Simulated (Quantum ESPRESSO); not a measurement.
# Collinear magnetic orders of SrFe2As2 with Quantum ESPRESSO, part 2 of 2

A self-consistent run ends on one state, which hangs on the start. Several orders of SrFe2As2 are started in Quantum ESPRESSO and their energies compared.

Quantum ESPRESSO 7.5; PBE; plane waves with GBRV 1.5 PBE potentials, no spin-orbit coupling.

So far, absolute magnetization (μB): step 2 (start 1: ferro ++) 4.43.

## 3. Run 2 (antiferro +−)

Contents of pw.in:

```
&CONTROL
  calculation = 'scf'
  prefix = 'pwscf'
  outdir = './tmp'
  pseudo_dir = './pseudo'
  disk_io = 'nowf'
/
&SYSTEM
  ibrav = 0
  celldm(1) = 8
  nat = 5
  ntyp = 4
  ecutwfc = 40
  ecutrho = 280
  nbnd = 36
  occupations = 'smearing'
  smearing = 'fd'
  degauss = 0.00367493
  nspin = 2
  starting_magnetization(1) = 0
  starting_magnetization(2) = 0.175
  starting_magnetization(3) = -0.175
  starting_magnetization(4) = 0
/
&ELECTRONS
  conv_thr = 1d-08
  electron_maxstep = 150
  mixing_beta = 0.3
/
ATOMIC_SPECIES
Sr     87.6200 sr_pbe_v1.uspp.F.UPF
Fe1    55.8450 fe_pbe_v1.5.uspp.F.UPF
Fe2    55.8450 fe_pbe_v1.5.uspp.F.UPF
As     74.9216 as_pbe_v1.uspp.F.UPF
CELL_PARAMETERS alat
  -0.4634907644293    0.4634907644293    1.4603331059577
   0.4634907644293   -0.4634907644293    1.4603331059577
   0.4634907644293    0.4634907644293   -1.4603331059577
ATOMIC_POSITIONS crystal
Sr      0.0000000000    0.0000000000    0.0000000000
Fe1     0.2500000000    0.7500000000    0.5000000000
Fe2     0.7500000000    0.2500000000    0.5000000000
As      0.3600000000    0.3600000000    0.0000000000
As      0.6400000000    0.6400000000    0.0000000000
K_POINTS automatic
12 12 12 0 0 0
```

The run is started by

```bash
> OMP_NUM_THREADS=1 mpirun -n 4 pw.x -nk 4 -in pw.in > pw.out
```

What it wrote:

```text
[banner, memory and clock lines left out]
Program PWSCF v.7.5 starts

     Message from routine setup:
     using ibrav=0 with symmetry is DISCOURAGED, use correct ibrav instead

     bravais-lattice index     =            0
     lattice parameter (alat)  =       8.0000  a.u.
     unit-cell volume          =     642.4866 (a.u.)^3
     number of atoms/cell      =            5
     number of atomic types    =            4
     number of electrons       =        52.00
     number of Kohn-Sham states=           36
     kinetic-energy cutoff     =      40.0000  Ry
     charge density cutoff     =     280.0000  Ry
     scf convergence threshold =      1.0E-08
     mixing beta               =       0.3000
     number of iterations used =            8  plain     mixing
     Exchange-correlation= SLA  PW   PBE  PBE
                           (   1   4   3   4   0   0   0)

     celldm(1)=   8.000000  celldm(2)=   0.000000  celldm(3)=   0.000000
     celldm(4)=   0.000000  celldm(5)=   0.000000  celldm(6)=   0.000000

     crystal axes: (cart. coord. in units of alat)
               a(1) = (  -0.463491   0.463491   1.460333 )
               a(2) = (   0.463491  -0.463491   1.460333 )
               a(3) = (   0.463491   0.463491  -1.460333 )

     reciprocal axes: (cart. coord. in units 2 pi/alat)
               b(1) = ( -0.000000  1.078770  0.342388 )
               b(2) = (  1.078770 -0.000000  0.342388 )
               b(3) = (  1.078770  1.078770  0.000000 )

     PseudoPot. # 1 for Sr read from file:
     sr_pbe_v1.uspp.F.UPF
     Pseudo is Ultrasoft + core correction, Zval = 10.0

     PseudoPot. # 2 for Fe read from file:
     fe_pbe_v1.5.uspp.F.UPF
     Pseudo is Ultrasoft + core correction, Zval = 16.0

     PseudoPot. # 3 for Fe read from file:
     fe_pbe_v1.5.uspp.F.UPF
     Pseudo is Ultrasoft + core correction, Zval = 16.0

     PseudoPot. # 4 for As read from file:
     as_pbe_v1.uspp.F.UPF
     Pseudo is Ultrasoft + core correction, Zval =  5.0

     atomic species   valence    mass     pseudopotential
     Sr               10.00    87.62000     Sr( 1.00)
     Fe1              16.00    55.84500     Fe( 1.00)
     Fe2              16.00    55.84500     Fe( 1.00)
     As                5.00    74.92160     As( 1.00)

     Starting magnetic structure
     atomic species   magnetization
     Sr              0.000
     Fe1             0.175
     Fe2            -0.175
     As              0.000

      8 Sym. Ops. (no inversion) found

   Cartesian axes

     site n.     atom                  positions (alat units)
         1        Sr     tau(   1) = (   0.0000000   0.0000000   0.0000000  )
         2        Fe1    tau(   2) = (   0.4634908   0.0000000   0.7301666  )
         3        Fe2    tau(   3) = (   0.0000000   0.4634908   0.7301666  )
         4        As     tau(   4) = (  -0.0000000  -0.0000000   1.0514398  )
         5        As     tau(   5) = (  -0.0000000  -0.0000000   1.8692264  )

     number of k points=   163  Fermi-Dirac smearing, width (Ry)=  0.0037

     Number of k-points >= 100: set verbosity='high' to print them.

     Dense  grid:    50887 G-vectors     FFT dimensions: (  72,  72,  72)

     Smooth grid:    22011 G-vectors     FFT dimensions: (  54,  54,  54)

     Check: negative core charge=   -0.000016
     Generating pointlists ...
     new r_m :   0.3187 (alat units)  2.5494 (a.u.) for type    1
     new r_m :   0.2326 (alat units)  1.8610 (a.u.) for type    2
     new r_m :   0.2326 (alat units)  1.8610 (a.u.) for type    3
     new r_m :   0.2326 (alat units)  1.8610 (a.u.) for type    4

     Initial potential from superposition of free atoms

     starting charge      49.9658, renormalised to      52.0000

     negative rho (up, down):  3.324E-02 3.324E-02
     Starting wfcs are   47 randomized atomic wfcs

     Self-consistent Calculation

     iteration #  1     ecut=    40.00 Ry     beta= 0.30
     Davidson diagonalization with overlap
     ethr =  1.00E-02,  avg # of iterations =  2.6

     negative rho (up, down):  3.252E-02 3.252E-02

     total energy              =    -651.47081319 Ry
     estimated scf accuracy    <       1.25094092 Ry

     total magnetization       =    -0.00 Bohr mag/cell
     absolute magnetization    =     4.12 Bohr mag/cell

     iteration #  2     ecut=    40.00 Ry     beta= 0.30
     Davidson diagonalization with overlap
     ethr =  2.41E-03,  avg # of iterations =  2.1

     negative rho (up, down):  3.239E-02 3.239E-02

     total energy              =    -651.46863454 Ry
     estimated scf accuracy    <       0.47739859 Ry

     total magnetization       =    -0.00 Bohr mag/cell
     absolute magnetization    =     4.88 Bohr mag/cell

     [... further iterations left out ...]

     iteration # 16     ecut=    40.00 Ry     beta= 0.30
     Davidson diagonalization with overlap
     ethr =  9.30E-11,  avg # of iterations =  1.4

     negative rho (up, down):  3.304E-02 3.304E-02

     total energy              =    -651.56958237 Ry
     estimated scf accuracy    <       0.00000014 Ry

     total magnetization       =     0.00 Bohr mag/cell
     absolute magnetization    =     4.18 Bohr mag/cell

     iteration # 17     ecut=    40.00 Ry     beta= 0.30
     Davidson diagonalization with overlap
     ethr =  9.30E-11,  avg # of iterations =  2.0

     negative rho (up, down):  3.304E-02 3.304E-02

     Magnetic moment per site  (integrated on atomic sphere of radius R)
     atom   1 (R=0.319)  charge=  8.2500  magn= -0.0000
     atom   2 (R=0.233)  charge= 14.2329  magn=  1.8542
     atom   3 (R=0.233)  charge= 14.2328  magn= -1.8541
     atom   4 (R=0.233)  charge=  2.6015  magn= -0.0000
     atom   5 (R=0.233)  charge=  2.6015  magn= -0.0000

     End of self-consistent calculation

     Number of k-points >= 100: set verbosity='high' to print the bands.

     the Fermi energy is    11.1152 ev

!    total energy              =    -651.56958240 Ry
     estimated scf accuracy    <          2.7E-09 Ry
     smearing contrib. (-TS)   =      -0.00290563 Ry
     internal energy E=F+TS    =    -651.56667677 Ry

     The total energy is F=E-TS. E is the sum of the following terms:
     one-electron contribution =    -458.37871893 Ry
     hartree contribution      =     250.16862441 Ry
     xc contribution           =    -140.06043772 Ry
     ewald contribution        =    -303.29614453 Ry

     total magnetization       =     0.00 Bohr mag/cell
     absolute magnetization    =     4.18 Bohr mag/cell

     convergence has been achieved in  17 iterations
```

The job ended after 8.6 min (4 MPI ranks of Intel Xeon 6975P-C (Granite Rapids), shared host; peak memory 1.2 GiB).

Spin moment in the atom's sphere by atom:

| atom | spin moment in the atom's sphere (μB) |
| --- | --- |
| Sr1 | 0.00 |
| Fe2 | 1.85 |
| Fe3 | -1.85 |
| As4 | 0.00 |
| As5 | 0.00 |

This step gave:

| Property | Result |
| --- | --- |
| smearing term TS | 0.03953 eV |
| magnetization | 0 μB |
| absolute magnetization | 4.18 μB |
| final state | antiferromagnetic |

Spin density in the ac plane of the conventional cell at fractional y = 0.000, with atoms of Sr and Fe and As within 0.2 Å of it.

Ten even steps from '_' (-3.0 e/Å³) to '@' (3.1 e/Å³), each cell a mean:
```
============================
============================
============================
============================
============================
==========--..__::==========
============::..--==========
============================
============================
============================
============================
============================
============================
============================
============================
============================
========++++++++++++========
======++++**@@@@##++++======
======++++++##%%**++++++====
========++++++++++++++======
============================
============================
============================
============================
```
Columns run along a (3.9 Å), rows up along c (12.4 Å), edges of the conventional cell, whose origin can differ from the input's. Atoms in or near the plane, at fractional coordinates: Sr at (0.00, 0.00), Fe at (0.50, 0.25), Fe at (0.50, 0.75), As at (0.00, 0.36), As at (0.00, 0.64).

Valence density in the ac plane of the conventional cell at fractional y = 0.000, with atoms of Sr and Fe and As within 0.2 Å of it. It is the smooth field of the valence electrons, not physical close to the nuclei.

Ten steps, logarithmic in the rise over the least value, from '0' (0 e/Å³) to '9' (20 e/Å³), each cell a mean:
```
45542222223455
44322222222334
22222222222222
22222233222222
22223466533222
22234799963322
33334699853333
33333344433333
53333322233334
33333222223333
33322222222333
22222222222222
22222222222222
33332222222333
33333222223333
53333333333334
33333466543333
33334799963333
22234699853222
22223344432222
22222222222222
32222222222223
55432222222345
05543222223454
```
Columns run along a (3.9 Å), rows up along c (12.4 Å), edges of the conventional cell, whose origin can differ from the input's. Atoms in or near the plane, at fractional coordinates: Sr at (0.00, 0.00), Fe at (0.50, 0.25), Fe at (0.50, 0.75), As at (0.00, 0.36), As at (0.00, 0.64).

## 4. Run 3 (antiferro q=(1/2,1/2,1/2) +−+−)

This order needs a doubled cell of 10 atoms. The wavevector q is in fractions of the reciprocal vectors of the crystal's primitive cell, as the cells of these inputs are built from it; moments change sign between cells as cos(2π q·R).

Contents of pw.in:

```
&CONTROL
  calculation = 'scf'
  prefix = 'pwscf'
  outdir = './tmp'
  pseudo_dir = './pseudo'
  disk_io = 'nowf'
/
&SYSTEM
  ibrav = 0
  celldm(1) = 8
  nat = 10
  ntyp = 4
  ecutwfc = 40
  ecutrho = 280
  nbnd = 67
  occupations = 'smearing'
  smearing = 'fd'
  degauss = 0.00367493
  nspin = 2
  starting_magnetization(1) = 0
  starting_magnetization(2) = 0.175
  starting_magnetization(3) = -0.175
  starting_magnetization(4) = 0
/
&ELECTRONS
  conv_thr = 2d-08
  electron_maxstep = 150
  mixing_beta = 0.3
/
ATOMIC_SPECIES
Sr     87.6200 sr_pbe_v1.uspp.F.UPF
Fe1    55.8450 fe_pbe_v1.5.uspp.F.UPF
Fe2    55.8450 fe_pbe_v1.5.uspp.F.UPF
As     74.9216 as_pbe_v1.uspp.F.UPF
CELL_PARAMETERS alat
  -0.9269815288586    0.9269815288586    2.9206662119154
   0.0000000000000    0.0000000000000    2.9206662119154
   0.0000000000000    0.9269815288586    0.0000000000000
ATOMIC_POSITIONS crystal
Sr      0.0000000000    0.0000000000    0.0000000000
Sr      0.5000000000    0.0000000000    0.0000000000
Fe1     0.5000000000    0.7500000000    0.5000000000
Fe2     0.0000000000    0.7500000000    0.5000000000
Fe1     0.0000000000    0.2500000000    0.5000000000
Fe2     0.5000000000    0.2500000000    0.5000000000
As      0.0000000000    0.3600000000    0.0000000000
As      0.5000000000    0.3600000000    0.0000000000
As      0.0000000000    0.6400000000    0.0000000000
As      0.5000000000    0.6400000000    0.0000000000
K_POINTS automatic
6 12 12 0 0 0
```

What it wrote:

```text
     [... lines left out ...]
Program PWSCF v.7.5 starts
     [... lines left out ...]
     number of atoms/cell      =           10
     [... lines left out ...]
     number of electrons       =       104.00
     number of Kohn-Sham states=           67
     kinetic-energy cutoff     =      40.0000  Ry
     charge density cutoff     =     280.0000  Ry
     scf convergence threshold =      2.0E-08
     [... lines left out ...]
     16 Sym. Ops., with inversion, found ( 8 have fractional translation)
     [... lines left out ...]
     number of k points=   100  Fermi-Dirac smearing, width (Ry)=  0.0037
     [... lines left out ...]
     iteration # 20     ecut=    40.00 Ry     beta= 0.30
     [... lines left out ...]
     Magnetic moment per site  (integrated on atomic sphere of radius R)
     atom   1 (R=0.319)  charge=  8.2602  magn=  0.0000
     atom   2 (R=0.319)  charge=  8.2602  magn=  0.0000
     atom   3 (R=0.233)  charge= 14.2235  magn=  1.9121
     atom   4 (R=0.233)  charge= 14.2235  magn= -1.9119
     atom   5 (R=0.233)  charge= 14.2235  magn=  1.9121
     atom   6 (R=0.233)  charge= 14.2235  magn= -1.9119
     atom   7 (R=0.233)  charge=  2.5929  magn= -0.0499
     atom   8 (R=0.233)  charge=  2.5928  magn=  0.0499
     atom   9 (R=0.233)  charge=  2.5928  magn=  0.0499
     atom  10 (R=0.233)  charge=  2.5929  magn= -0.0499
     [... lines left out ...]
     the Fermi energy is    11.0777 ev
!    total energy              =   -1303.10461207 Ry
     estimated scf accuracy    <       0.00000002 Ry
     smearing contrib. (-TS)   =      -0.00675697 Ry
     [... lines left out ...]
     total magnetization       =     0.00 Bohr mag/cell
     absolute magnetization    =     8.42 Bohr mag/cell
     convergence has been achieved in  20 iterations
```

The job ended after 22 min (4 MPI ranks; peak memory 2.2 GiB; 77 min of CPU time).

Spin moment in the atom's sphere by atom:

| atom | spin moment in the atom's sphere (μB) |
| --- | --- |
| Sr1 | 0.00 |
| Sr2 | 0.00 |
| Fe3 | 1.91 |
| Fe4 | -1.91 |
| Fe5 | 1.91 |
| Fe6 | -1.91 |
| As7 | -0.05 |
| As8 | 0.05 |
| As9 | 0.05 |
| As10 | -0.05 |

This step gave:

```
smearing term TS       : 0.09193 eV
magnetization          : 0 μB
absolute magnetization : 8.421 μB
final state            : antiferromagnetic
```

## 5. Run 4 (antiferro q=(0,0,1/2) +−+−)

The cell is doubled to 10 atoms to hold this order.

Contents of pw.in:

```
&CONTROL
  calculation = 'scf'
  prefix = 'pwscf'
  outdir = './tmp'
  pseudo_dir = './pseudo'
  disk_io = 'nowf'
/
&SYSTEM
  ibrav = 0
  celldm(1) = 8
  nat = 10
  ntyp = 4
  ecutwfc = 40
  ecutrho = 280
  nbnd = 67
  occupations = 'smearing'
  smearing = 'fd'
  degauss = 0.00367493
  nspin = 2
  starting_magnetization(1) = 0
  starting_magnetization(2) = 0.175
  starting_magnetization(3) = -0.175
  starting_magnetization(4) = 0
/
&ELECTRONS
  conv_thr = 2d-08
  electron_maxstep = 150
  mixing_beta = 0.3
/
ATOMIC_SPECIES
Sr     87.6200 sr_pbe_v1.uspp.F.UPF
Fe1    55.8450 fe_pbe_v1.5.uspp.F.UPF
Fe2    55.8450 fe_pbe_v1.5.uspp.F.UPF
As     74.9216 as_pbe_v1.uspp.F.UPF
CELL_PARAMETERS alat
  -0.4634907644293    0.4634907644293    1.4603331059577
   0.4634907644293   -0.4634907644293    1.4603331059577
   0.9269815288586    0.9269815288586   -2.9206662119154
ATOMIC_POSITIONS crystal
Sr      0.0000000000    0.0000000000    0.0000000000
Sr      0.0000000000    0.0000000000    0.5000000000
Fe1     0.2500000000    0.7500000000    0.2500000000
Fe2     0.2500000000    0.7500000000    0.7500000000
Fe1     0.7500000000    0.2500000000    0.2500000000
Fe2     0.7500000000    0.2500000000    0.7500000000
As      0.3600000000    0.3600000000    0.0000000000
As      0.3600000000    0.3600000000    0.5000000000
As      0.6400000000    0.6400000000    0.0000000000
As      0.6400000000    0.6400000000    0.5000000000
K_POINTS automatic
12 12 6 0 0 0
```

What it wrote:

```text
     [... lines left out ...]
Program PWSCF v.7.5 starts
     [... lines left out ...]
     number of atoms/cell      =           10
     [... lines left out ...]
     number of electrons       =       104.00
     number of Kohn-Sham states=           67
     kinetic-energy cutoff     =      40.0000  Ry
     charge density cutoff     =     280.0000  Ry
     scf convergence threshold =      2.0E-08
     [... lines left out ...]
      8 Sym. Ops., with inversion, found ( 4 have fractional translation)
     [... lines left out ...]
     number of k points=   154  Fermi-Dirac smearing, width (Ry)=  0.0037
     [... lines left out ...]
     iteration # 18     ecut=    40.00 Ry     beta= 0.30
     [... lines left out ...]
     Magnetic moment per site  (integrated on atomic sphere of radius R)
     atom   1 (R=0.319)  charge=  8.2529  magn= -0.0000
     atom   2 (R=0.319)  charge=  8.2529  magn= -0.0000
     atom   3 (R=0.233)  charge= 14.2244  magn=  2.0328
     atom   4 (R=0.233)  charge= 14.2244  magn= -2.0328
     atom   5 (R=0.233)  charge= 14.2244  magn=  2.0328
     atom   6 (R=0.233)  charge= 14.2244  magn= -2.0328
     atom   7 (R=0.233)  charge=  2.6042  magn=  0.0000
     atom   8 (R=0.233)  charge=  2.6042  magn=  0.0000
     atom   9 (R=0.233)  charge=  2.6042  magn=  0.0000
     atom  10 (R=0.233)  charge=  2.6042  magn=  0.0000
     [... lines left out ...]
     the Fermi energy is    11.0245 ev
!    total energy              =   -1303.16079386 Ry
     estimated scf accuracy    <          2.7E-09 Ry
     smearing contrib. (-TS)   =      -0.00248052 Ry
     [... lines left out ...]
     total magnetization       =     0.00 Bohr mag/cell
     absolute magnetization    =     9.24 Bohr mag/cell
     convergence has been achieved in  18 iterations
```

Elapsed: 32 min, on 4 MPI ranks; peak memory 3.1 GiB.

Read from the output:

| Quantity | Value |
| --- | --- |
| smearing term TS | 0.03375 eV |
| magnetization | 0 μB |
| absolute magnetization | 9.236 μB |
| final state | antiferromagnetic |
| largest moment | 2.033 μB |

## 6. Run 5, typed as no spin polarisation

Contents of pw.in:

```
&CONTROL
  calculation = 'scf'
  prefix = 'pwscf'
  outdir = './tmp'
  pseudo_dir = './pseudo'
  disk_io = 'nowf'
/
&SYSTEM
  ibrav = 0
  celldm(1) = 8
  nat = 5
  ntyp = 3
  ecutwfc = 40
  ecutrho = 280
  nbnd = 36
  occupations = 'smearing'
  smearing = 'fd'
  degauss = 0.00367493
/
&ELECTRONS
  conv_thr = 1d-08
  electron_maxstep = 150
  mixing_beta = 0.3
/
ATOMIC_SPECIES
Sr     87.6200 sr_pbe_v1.uspp.F.UPF
Fe     55.8450 fe_pbe_v1.5.uspp.F.UPF
As     74.9216 as_pbe_v1.uspp.F.UPF
CELL_PARAMETERS alat
  -0.4634907644293    0.4634907644293    1.4603331059577
   0.4634907644293   -0.4634907644293    1.4603331059577
   0.4634907644293    0.4634907644293   -1.4603331059577
ATOMIC_POSITIONS crystal
Sr      0.0000000000    0.0000000000    0.0000000000
Fe      0.2500000000    0.7500000000    0.5000000000
Fe      0.7500000000    0.2500000000    0.5000000000
As      0.3600000000    0.3600000000    0.0000000000
As      0.6400000000    0.6400000000    0.0000000000
K_POINTS automatic
12 12 12 0 0 0
```

What it wrote:

```text
     [... lines left out ...]
Program PWSCF v.7.5 starts
     [... lines left out ...]
     number of atoms/cell      =            5
     [... lines left out ...]
     number of electrons       =        52.00
     number of Kohn-Sham states=           36
     kinetic-energy cutoff     =      40.0000  Ry
     charge density cutoff     =     280.0000  Ry
     scf convergence threshold =      1.0E-08
     [... lines left out ...]
     16 Sym. Ops., with inversion, found
     [... lines left out ...]
     number of k points=   163  Fermi-Dirac smearing, width (Ry)=  0.0037
     [... lines left out ...]
     iteration # 12     ecut=    40.00 Ry     beta= 0.30
     [... lines left out ...]
     the Fermi energy is    10.9519 ev
!    total energy              =    -651.55560365 Ry
     estimated scf accuracy    <          4.3E-09 Ry
     smearing contrib. (-TS)   =      -0.00304465 Ry
     [... lines left out ...]
     convergence has been achieved in  12 iterations
```

It took 3.1 min on 4 MPI ranks; peak memory 0.75 GiB.

This step gave:

```
smearing term TS : 0.04142 eV
final state      : non-magnetic (no spin polarisation)
```

## 7. Energies of the orders

An order is kept where moments of 0.15 μB or more survive with the typed signs; meshes match where a doubled cell samples the same k points as the first cell.

Orders:

| start | final state | typed order kept | energy over the lowest (meV a seeded atom) | largest site moment (μB) | net moment (μB a cell of the first run) | mesh matched | CPU time (s) |
| --- | --- | --- | --- | --- | --- | --- | --- |
| ferro ++ | ferromagnetic | yes | 187.1 | 1.994 | 3.998 | yes | 1549 |
| antiferro +- | antiferromagnetic | yes | 73.57 | 1.854 | 0 | yes | 1822 |
| antiferro q=(1/2,1/2,1/2) +-+- | antiferromagnetic | yes | 191.1 | 1.912 | 0 | yes | 4619 |
| antiferro q=(0,0,1/2) +-+- | antiferromagnetic | yes | 0 | 2.033 | 0 | yes | 6824 |
| no spin polarisation | non-magnetic | - | 168.7 | 0 | 0 | yes | 640.3 |

## 8. Summary of results

```json
{"lowest state found": "antiferromagnetic (from antiferro q=(0,0,1/2) +-+-)", "largest site moment": "2.03 μB", "next state with moments": "antiferromagnetic, 73.6 meV a seeded atom higher", "state without moments": "169 meV a seeded atom higher"}
```

In words: This is the lowest of 5 collinear or spinless starts, no proof of the ground state.

[Logs and program files are shortened in this print: banners, set-up blocks, solver, clock and traceback lines can be left out without a mark of their own.]

[Logs are printed without paths, hosts, clocks, repeated set-up lines and the standing remarks that a program may print on its own settings, such as how far it seeks lower states.]

[Hosts, paths, dates, database ids (printed as entryN), source tags and the programs' standing remarks are cut or masked in the printed files.]

[Where a cell is said to come from a database of computed structures, the database is the Materials Project.]
